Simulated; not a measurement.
Records of electronic-structure calculations.

```json
{"subject": "Polarisability and absorbance of two-dimensional Sr2CaN2", "lattice_ang": [[3.8002, -0.0, -0.0], [-5.7004, 3.2911, 0.0], [0.0, 0.0, 20.34]], "atoms": [["Sr", 0.0, 0.0, 0.6312], ["Sr", 0.0, 0.3333, 0.3688], ["Ca", 0.0, 0.6667, 0.5], ["N", 0.0, 0.0, 0.4236], ["N", 0.0, 0.3333, 0.5764]], "method": "DFT, PBE, plane-wave PAW, default files, scalar-relativistic, independent-particle optical response without local fields (and 2 further levels or steps)", "program": "unnamed code", "settings_of_one_run": "response mesh 27×27×1, line width 0.1 eV, carrier damping 0.05 eV, cutoff 420 eV, Fermi-Dirac occupations, smearing width 0.1 eV, geometry relaxed", "cost": "3 runs, 4 min in all on 4 threads of Intel Xeon Platinum 8488C (Sapphire Rapids), shared host (the runs of this entry)", "notes": "Values taken over the cell’s volume include its vacuum. The program’s warnings: optics on partly filled bands. Bands touch or overlap by little at this level, so the carriers are few and their weight hangs on smearing, mesh and functional. The Fermi-Dirac width of 0.1 eV acts as an electron temperature of 1200 K in the carriers’ term. In the base run ε includes the program’s bounded estimate of what the bands above those summed add.", "results": {"gap_on_the_path": "0 eV", "strongest_absorbance_peak": "7.23 eV", "peak_absorbance": "14.4 %"}}
```

[Logs are printed without paths, hosts, clocks, repeated set-up lines and the standing remarks that a program may print on its own settings, such as how far it seeks lower states.]

[Hosts, paths, dates, database ids (printed as entryN), source tags and the programs' standing remarks are cut or masked in the printed files.]
